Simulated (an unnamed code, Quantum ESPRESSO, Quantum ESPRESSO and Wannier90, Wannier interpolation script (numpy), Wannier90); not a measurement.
# BaAlGe: spin Hall conductivity from Wannier functions

Wanted: a Wannier model of BaAlGe with spin–orbit coupling and its spin Hall conductivity.

Method: PBE, plane waves, spinors with spin–orbit coupling; Wannier interpolation, in Quantum ESPRESSO and Wannier90.

### 1. Starting point

It takes space group P-6m2 (No. 187, hexagonal). The conventional cell has a = 4.353 Å, b = 4.353 Å, c = 5.228 Å, α = 90.00°, β = 90.00°, γ = 120.00°. Nearest to Ba lie 6 Al at 3.63 Å and 6 Ge at 3.63 Å. Al has 3 Ge at 2.51 Å and 6 Ba at 3.63 Å nearest. Nearest to Ge lie 3 Al at 2.51 Å and 6 Ba at 3.63 Å. Farther neighbours are not listed.

Coordinates:

```cif
data_structure
_symmetry_space_group_name_H-M 'P-6m2'
_symmetry_Int_Tables_number 187
_cell_length_a 4.3526
_cell_length_b 4.3526
_cell_length_c 5.2278
_cell_angle_alpha 90.000
_cell_angle_beta 90.000
_cell_angle_gamma 120.000
_cell_volume 85.77
loop_
_atom_site_label
_atom_site_type_symbol
_atom_site_symmetry_multiplicity
_atom_site_Wyckoff_symbol
_atom_site_fract_x
_atom_site_fract_y
_atom_site_fract_z
_atom_site_occupancy
Ba1 Ba 1 a 0.00000 0.00000 0.00000 1
Al1 Al 1 f 0.66667 0.33333 0.50000 1
Ge1 Ge 1 d 0.33333 0.66667 0.50000 1
```

The cell is taken from the Materials Project. The cell comes from a database of computed structures and need not be a phase that has been made.

### 2. The state with spin–orbit coupling

A spin Hall current needs spin–orbit coupling here, so the states are spinors from the start. The run fixes the density and the energy scale for the windows of the Wannier step.

scf.in reads:

```
&control
  calculation = 'scf', prefix = 'w', outdir = './tmp', pseudo_dir = './pseudo'
/
&system
  ibrav = 0, nat = 3, ntyp = 3
  ecutwfc = 66
  occupations = 'smearing', smearing = 'fd', degauss = 0.003675
  nbnd = 55
  noncolin = .true., lspinorb = .true.
/
&electrons
  conv_thr = 1e-09, mixing_beta = 0.4, mixing_mode = 'plain', electron_maxstep = 100
/
CELL_PARAMETERS angstrom
 4.35261677 0.00000000 0.00000000
 -2.17630839 3.76947670 0.00000000
 0.00000000 0.00000000 5.22776730
ATOMIC_SPECIES
 Ba 1.0 Ba.upf
 Al 1.0 Al.upf
 Ge 1.0 Ge.upf
ATOMIC_POSITIONS crystal
 Ba 0.00000000 0.00000000 0.00000000
 Al 0.66666667 0.33333333 0.50000000
 Ge 0.33333333 0.66666667 0.50000000
K_POINTS automatic
 6 6 4 0 0 0
```

Started as:

```bash
OMP_NUM_THREADS=1 mpirun -n 4 pw.x -nk 4 -in scf.in > scf.out
```

Output:

```text
[excerpt: banner, timings and solver notes left out]
Program PWSCF v.7.5 starts
     bravais-lattice index     =            0
     lattice parameter (alat)  =       8.2253  a.u.
     unit-cell volume          =     578.8211 (a.u.)^3
     number of atoms/cell      =            3
     number of atomic types    =            3
     number of electrons       =        27.00
     number of Kohn-Sham states=           55
     kinetic-energy cutoff     =      66.0000  Ry
     charge density cutoff     =     264.0000  Ry
     scf convergence threshold =      1.0E-09
     mixing beta               =       0.4000
     number of iterations used =            8  plain     mixing
     Exchange-correlation= PBE
                           (   1   4   3   4   0   0   0)
     Non magnetic calculation with spin-orbit
     celldm(1)=   8.225254  celldm(2)=   0.000000  celldm(3)=   0.000000
     celldm(4)=   0.000000  celldm(5)=   0.000000  celldm(6)=   0.000000
     crystal axes: (cart. coord. in units of alat)
               a(1) = (   1.000000   0.000000   0.000000 )
               a(2) = (  -0.500000   0.866025   0.000000 )
               a(3) = (   0.000000   0.000000   1.201063 )
     reciprocal axes: (cart. coord. in units 2 pi/alat)
               b(1) = (  1.000000  0.577350 -0.000000 )
               b(2) = (  0.000000  1.154701  0.000000 )
               b(3) = (  0.000000 -0.000000  0.832596 )
     PseudoPot. # 1 for Ba read from file:
     ./pseudo/Ba.upf
     Pseudo is Norm-conserving + core correction, Zval = 10.0
     Generated using ONCVPSP code by D. R. Hamann
     PseudoPot. # 2 for Al read from file:
     ./pseudo/Al.upf
     Pseudo is Norm-conserving + core correction, Zval =  3.0
     Generated using ONCVPSP code by D. R. Hamann
     PseudoPot. # 3 for Ge read from file:
     ./pseudo/Ge.upf
     Pseudo is Norm-conserving + core correction, Zval = 14.0
     Generated using ONCVPSP code by D. R. Hamann
     atomic species   valence    mass     pseudopotential
     Ba               10.00     1.00000     Ba( 1.00)
     Al                3.00     1.00000     Al( 1.00)
     Ge               14.00     1.00000     Ge( 1.00)
     12 Sym. Ops. (no inversion) found
   Cartesian axes
     site n.     atom                  positions (alat units)
         1        Ba     tau(   1) = (   0.0000000   0.0000000   0.0000000  )
[... cut ...]
   -15.5869 -15.5866 -15.5773 -15.5772  -6.2636  -6.2570  -4.3987  -4.3677
    -4.2259  -4.2154   0.2090   0.2760   3.0155   3.0545   4.5592   4.6149
     7.1067   7.1161   7.9581   7.9716  10.1945  10.2074  10.6933  10.7135
    11.8263  11.8443  13.6761  13.8161  14.1865  14.2482  14.5130  14.5498
    14.6176  14.6838  14.9188  14.9374  15.3847  15.4444  16.6827  16.7103
    16.9943  17.0123  18.1988  18.1993  20.5268  20.6147  21.3547
          k = 0.3333 0.5774 0.2081 (  5238 PWs)   bands (ev):
   -19.4918 -19.4918 -16.2016 -16.2009 -16.1611 -16.1609 -15.6280 -15.6270
   -15.5868 -15.5865 -15.5770 -15.5769  -6.2636  -6.2600  -4.3640  -4.3468
    -4.2561  -4.2500   0.1047   0.1371   2.8562   2.8565   4.9275   4.9868
     7.1856   7.2627   7.9625   8.0573  11.0753  11.1212  11.3229  11.3369
    11.9263  11.9423  12.6419  12.6640  12.7227  12.7230  13.4876  13.4909
    15.1844  15.1958  15.4185  15.5241  15.6177  15.6249  16.7903  16.9686
    17.1750  17.3529  18.9552  18.9830  20.1185  20.1496  20.5831
          k = 0.3333 0.5774-0.4163 (  5220 PWs)   bands (ev):
   -19.4908 -19.4908 -16.2011 -16.2007 -16.1609 -16.1603 -15.6276 -15.6268
   -15.5866 -15.5860 -15.5768 -15.5764  -6.2641  -6.2634  -4.3281  -4.3256
    -4.2841  -4.2827   0.0023   0.0037   2.6749   2.7085   5.3547   5.4193
     7.2735   7.4127   7.9953   8.1460  11.2301  11.2341  11.6269  11.6666
    12.7905  12.8490  12.9081  13.0391  13.0835  13.1519  13.1557  13.1649
    13.6125  13.7100  14.0334  14.0525  14.3369  14.3371  17.6614  17.9126
    18.1305  18.3143  20.3003  20.3261  20.4322  20.5408  20.8006
     the Fermi energy is     8.2812 ev
!    total energy              =    -239.55842957 Ry
     estimated scf accuracy    <          1.0E-10 Ry
     smearing contrib. (-TS)   =      -0.00120476 Ry
     internal energy E=F+TS    =    -239.55722481 Ry
     The total energy is F=E-TS. E is the sum of the following terms:
     one-electron contribution =    -116.22133888 Ry
     hartree contribution      =      72.10745854 Ry
     xc contribution           =     -59.13762052 Ry
     ewald contribution        =    -136.30572395 Ry
     convergence has been achieved in   9 iterations
     XML data file, charge density, pseudopotentials, collected wavefunctions
     Called by init_run:
     Called by electrons:
     Called by c_bands:
     Called by *egterg:
     Called by h_psi:
                                        0.00s GPU  (     265 calls)
     General routines
     Parallel routines
=------------------------------------------------------------------------------=
   JOB DONE.
=------------------------------------------------------------------------------=
=------------------------------------------------------------------------------=
   JOB DONE.
=------------------------------------------------------------------------------=
```

It took 85 s on 4 MPI ranks of Arm Neoverse V1, shared host.

Numbers from this step:

```
Fermi energy : 8.281 eV
```

The run, held to time reversal, converged; its Fermi energy lies at 8.28 eV on this program's zero.

### 3. States along a path

A path that lies mostly off the mesh serves as the test of the interpolation.

bands.in reads:

```
&control
  calculation = 'bands', prefix = 'w', outdir = './tmp', pseudo_dir = './pseudo', verbosity = 'low'
/
&system
  ibrav = 0, nat = 3, ntyp = 3
  ecutwfc = 66
  occupations = 'smearing', smearing = 'fd', degauss = 0.003675
  nbnd = 55
  noncolin = .true., lspinorb = .true.
/
&electrons
  conv_thr = 1e-09, mixing_beta = 0.4, mixing_mode = 'plain', electron_maxstep = 100, diago_full_acc = .true.
/
CELL_PARAMETERS angstrom
 4.35261677 0.00000000 0.00000000
 -2.17630839 3.76947670 0.00000000
 0.00000000 0.00000000 5.22776730
ATOMIC_SPECIES
 Ba 1.0 Ba.upf
 Al 1.0 Al.upf
 Ge 1.0 Ge.upf
ATOMIC_POSITIONS crystal
 Ba 0.00000000 0.00000000 0.00000000
 Al 0.66666667 0.33333333 0.50000000
 Ge 0.33333333 0.66666667 0.50000000
K_POINTS crystal_b
6
 0.00000000 0.00000000 0.00000000 10
 0.50000000 -0.00000000 0.00000000 10
 0.33333333 0.33333333 0.00000000 10
 0.00000000 0.00000000 0.00000000 10
 0.00000000 0.00000000 0.50000000 10
 0.50000000 -0.00000000 0.50000000 10
```

Started as:

```bash
OMP_NUM_THREADS=1 mpirun -n 4 pw.x -nk 4 -in bands.in > bands.out
```

Output:

```text
[excerpt: banner, timings and solver notes left out]
[banner, memory and clock lines left out]
     bravais-lattice index     =            0
     lattice parameter (alat)  =       8.2253  a.u.
     unit-cell volume          =     578.8211 (a.u.)^3
     number of atoms/cell      =            3
     number of atomic types    =            3
     number of electrons       =        27.00
     number of Kohn-Sham states=           55
     kinetic-energy cutoff     =      66.0000  Ry
     charge density cutoff     =     264.0000  Ry
     Exchange-correlation= PBE
[...]
-19.4959 -19.4959 -16.2015 -16.2015 -16.1613 -16.1613 -15.6278 -15.6278
   -15.5868 -15.5868 -15.5774 -15.5774  -6.2582  -6.2582  -4.4082  -4.4082
    -4.1516  -4.1516  -0.1927  -0.1927   3.0811   3.0811   6.0632   6.0632
     6.9470   6.9470   7.7759   7.7759   9.3319   9.3319  11.5111  11.5111
    12.3741  12.3741  13.4912  13.4912  13.9163  13.9163  14.1987  14.1987
    14.8178  14.8178  15.1850  15.1850  15.9595  15.9595  16.3467  16.3467
    16.7374  16.7374  17.8281  17.8281  18.2684  18.2684  18.9121
     XML data file, pseudopotentials, collected wavefunctions
                                        0.00s GPU  (     808 calls)
                                        0.00s GPU  (     808 calls)
```

Run time: 3.3 min. Hardware: 4 MPI ranks.

### 4. States on the Wannier mesh

This interface needs every point of a uniform mesh, without symmetry, and many empty states for the outer window.

nscf.in reads:

```
&control
  calculation = 'nscf', prefix = 'w', outdir = './tmp', pseudo_dir = './pseudo', verbosity = 'low'
/
&system
  ibrav = 0, nat = 3, ntyp = 3
  ecutwfc = 66
  occupations = 'smearing', smearing = 'fd', degauss = 0.003675
  nbnd = 88
  noncolin = .true., lspinorb = .true.
  nosym = .true., noinv = .true.
/
&electrons
  conv_thr = 1e-09, mixing_beta = 0.4, mixing_mode = 'plain', electron_maxstep = 100, diago_full_acc = .true.
/
CELL_PARAMETERS angstrom
 4.35261677 0.00000000 0.00000000
 -2.17630839 3.76947670 0.00000000
 0.00000000 0.00000000 5.22776730
ATOMIC_SPECIES
 Ba 1.0 Ba.upf
 Al 1.0 Al.upf
 Ge 1.0 Ge.upf
ATOMIC_POSITIONS crystal
 Ba 0.00000000 0.00000000 0.00000000
 Al 0.66666667 0.33333333 0.50000000
 Ge 0.33333333 0.66666667 0.50000000
K_POINTS crystal
48
 0.0000000000 0.0000000000 0.0000000000 0.02083333
 0.0000000000 0.0000000000 0.3333333333 0.02083333
 0.0000000000 0.0000000000 0.6666666667 0.02083333
 ... (the rest of the uniform mesh)
```

Started as:

```bash
OMP_NUM_THREADS=1 mpirun -n 4 pw.x -nk 4 -in nscf.in > nscf.out
```

Output:

```text
[excerpt: banner, timings and solver notes left out]
[banner, memory and clock lines left out]
     bravais-lattice index     =            0
     lattice parameter (alat)  =       8.2253  a.u.
     unit-cell volume          =     578.8211 (a.u.)^3
     number of atoms/cell      =            3
     number of atomic types    =            3
     number of electrons       =        27.00
     number of Kohn-Sham states=           88
     kinetic-energy cutoff     =      66.0000  Ry
     charge density cutoff     =     264.0000  Ry
[...]
18.0129  18.1099  18.4100  18.4456  18.9827  19.0183  20.0383  20.0476
    20.6251  20.6413  21.4437  21.4638  21.6194  21.6535  22.5392  22.5823
    23.2124  23.2622  23.7323  23.7520  24.1066  24.1338  24.6344  24.6410
    25.5754  25.5916  26.2996  26.3256  26.9664  27.0149  27.2998  27.3357
    27.6575  27.6891  27.9320  27.9695  28.7779  28.7820  29.4469  29.4920
     the Fermi energy is     8.4099 ev
     (compare with:     8.2812 eV, computed in scf)
     XML data file, pseudopotentials, collected wavefunctions
                                        0.00s GPU  (     742 calls)
                                        0.00s GPU  (     742 calls)
```

Run time: 4.9 min. Hardware: 4 MPI ranks; 20 min of CPU time.

### 5. The interface to Wannier90

Overlaps between neighbouring points give spreads and the position operator; the spin matrices serve the spin current.

pw2wan.in reads:

```
&inputpp
  outdir = './tmp', prefix = 'w', seedname = 'w'
  write_mmn = .true., write_amn = .true., write_spn = .true., spn_formatted = .true.
/
```

Started as:

```bash
OMP_NUM_THREADS=1 mpirun -n 4 pw2wannier90.x -in pw2wan.in > pw2wannier90.out
```

Output:

```text
[excerpt: banner, timings and solver notes left out]
[banner, memory and clock lines left out]
     Reading nscf_save data
     ./tmp/w.save/
     IMPORTANT: XC functional enforced from input :
     Exchange-correlation= PBE
                           (   1   4   3   4   0   0   0)
     Any further DFT definition will be discarded
     Please, verify this is what you really want
     Reading collected, re-writing distributed wavefunctions
      Spin CASE ( non-collinear )
  Wannier mode is: standalone
  -----------------
  *** Reading nnkp
  -----------------
[...]
0.000000    0.000000    0.000000  1  1  1    1.000000
[... cut ...]
  *** Compute  A projections
  Number of local k points =       48
  AMN calculated
  ---------------
  *** Compute  M
  ---------------
  Number of local k points =       48
  MMN calculated
  ------------------
  *** Compute  Spin
  ------------------
  Number of local k points =       48
  SPIN calculated
  *** Orbital terms are not computed
  *** SHC terms are not computed
  ----------------
  *** Write bands
  ----------------
  *** Plot info is not printed
  *** Parity info is not printed
  ------------
  *** Stop pp
  ------------
     Internal routines:
     Internal routines:
```

Elapsed: 42 s, on 4 MPI ranks; 2.8 min of CPU time.

### 6. Wannier90

The subspace is chosen for smoothness across the zone with the frozen states kept; with no localisation steps the functions are the projections of the trial orbitals on that subspace.

w.win reads:

```
num_wann = 34
num_bands = 70
exclude_bands = 1-18
dis_win_max = 28.53
dis_froz_max = 11.28
dis_num_iter = 40
dis_conv_tol = 1e-7
dis_mix_ratio = 0.8
num_iter = 0
conv_tol = 1e-6
conv_window = 4
num_print_cycles = 50
guiding_centres = true
spinors = true
spn_formatted = true
write_u_matrices = true
begin projections
f=0.000000,0.000000,0.000000:s;p;d
f=0.666667,0.333333,0.500000:s;p
f=0.333333,0.666667,0.500000:s;p
end projections
begin unit_cell_cart
ang
 4.35261677 0.00000000 0.00000000
 -2.17630839 3.76947670 0.00000000
 0.00000000 0.00000000 5.22776730
end unit_cell_cart
begin atoms_frac
Ba 0.00000000 0.00000000 0.00000000
Al 0.66666667 0.33333333 0.50000000
Ge 0.33333333 0.66666667 0.50000000
end atoms_frac
mp_grid = 4 4 3
begin kpoints
 0.0000000000 0.0000000000 0.0000000000
 0.0000000000 0.0000000000 0.3333333333
 0.0000000000 0.0000000000 0.6666666667
 ... (the rest of the uniform mesh)
end kpoints
```

Started as:

```bash
OMP_NUM_THREADS=1 mpirun -n 4 wannier90.x w > wannier90.out
```

Output:

```text
[excerpt: banners, tables of k-points and intermediate centres left out]
                                    SYSTEM
                                    ------
                              Lattice Vectors (Ang)
                    a_1     4.352617   0.000000   0.000000
                    a_2    -2.176308   3.769477   0.000000
                    a_3     0.000000   0.000000   5.227767
                   Unit Cell Volume:      85.77244  (Ang^3)
                        Reciprocal-Space Vectors (Ang^-1)
                    b_1     1.443542   0.833429  -0.000000
                    b_2     0.000000   1.666859   0.000000
                    b_3     0.000000  -0.000000   1.201887
 *----------------------------------------------------------------------------*
 |   Site       Fractional Coordinate          Cartesian Coordinate (Ang)     |
 +----------------------------------------------------------------------------+
 | ba   1   0.00000   0.00000   0.00000   |    0.00000   0.00000   0.00000    |
 | al   1   0.66667   0.33333   0.50000   |    2.17631   1.25649   2.61388    |
 | ge   1   0.33333   0.66667   0.50000   |   -0.00000   2.51298   2.61388    |
 *----------------------------------------------------------------------------*
                                ------------
[... cut ...]
  WF centre and spread   16  ( -0.000001, -0.013993,  0.000000 )     2.67374121
  WF centre and spread   17  (  0.000000,  0.013920, -0.000000 )     2.67374051
  WF centre and spread   18  (  0.000000,  0.013920, -0.000000 )     2.67374051
  WF centre and spread   19  (  2.176332,  1.256479,  2.613884 )     1.94512367
  WF centre and spread   20  (  2.176332,  1.256479,  2.613884 )     1.94512367
  WF centre and spread   21  (  2.176319,  1.256486,  2.613884 )     2.22781588
  WF centre and spread   22  (  2.176319,  1.256486,  2.613884 )     2.22781588
  WF centre and spread   23  (  2.176292,  0.965318,  2.613884 )     2.09869429
  WF centre and spread   24  (  2.176292,  0.965318,  2.613884 )     2.09869429
  WF centre and spread   25  (  2.176313,  1.557275,  2.613884 )     2.09884905
  WF centre and spread   26  (  2.176313,  1.557275,  2.613884 )     2.09884905
  WF centre and spread   27  ( -0.000024,  2.512999,  2.613884 )     1.87338429
  WF centre and spread   28  ( -0.000024,  2.512999,  2.613884 )     1.87338429
  WF centre and spread   29  ( -0.000006,  2.512988,  2.613884 )     2.02328414
  WF centre and spread   30  ( -0.000006,  2.512988,  2.613884 )     2.02328414
  WF centre and spread   31  (  0.000024,  2.531382,  2.613884 )     2.09030522
  WF centre and spread   32  (  0.000024,  2.531382,  2.613884 )     2.09030522
  WF centre and spread   33  ( -0.000001,  2.493908,  2.613884 )     2.09034536
  WF centre and spread   34  ( -0.000001,  2.493908,  2.613884 )     2.09034536
  Sum of centres and spreads ( 17.410498, 30.186659, 41.822138 )    97.37462559
         Spreads (Ang^2)       Omega I      =    58.155679759
        ================       Omega D      =     0.085900430
                               Omega OD     =    39.133045451
    Final Spread (Ang^2)       Omega Total  =    97.374625640
 Writing checkpoint file w.chk... done
 *---------------------------------------------------------------------------*
 |                               PLOTTING                                    |
 *---------------------------------------------------------------------------*
 *===========================================================================*
 *===========================================================================*
 All done: wannier90 exiting
```

Wannier90's subspace iteration was stopped at its cap, which is common practice; the check of the interpolation is the first test of the model.

Read from the output:

```yaml
gauge_invariant_spread: 58.16 Å²
diagonal_spread: 0.08590 Å²
off_diagonal_spread: 39.13 Å²
total_spread: 97.37 Å²
```

(Part 1 of 3 ends here.)

[Logs and program files are shortened in this print: banners, set-up blocks, solver, clock and traceback lines can be left out without a mark of their own.]

[Logs are printed without paths, hosts, clocks, repeated set-up lines and the standing remarks that a program may print on its own settings, such as how far it seeks lower states.]

[Hosts, paths, dates, database ids (printed as entryN), source tags and the programs' standing remarks are cut or masked in the printed files.]

[Where a cell is said to come from a database of computed structures, the database is the Materials Project.]

[Lattice constants of own cells that a recipe calls measured were typed without a cited source.]
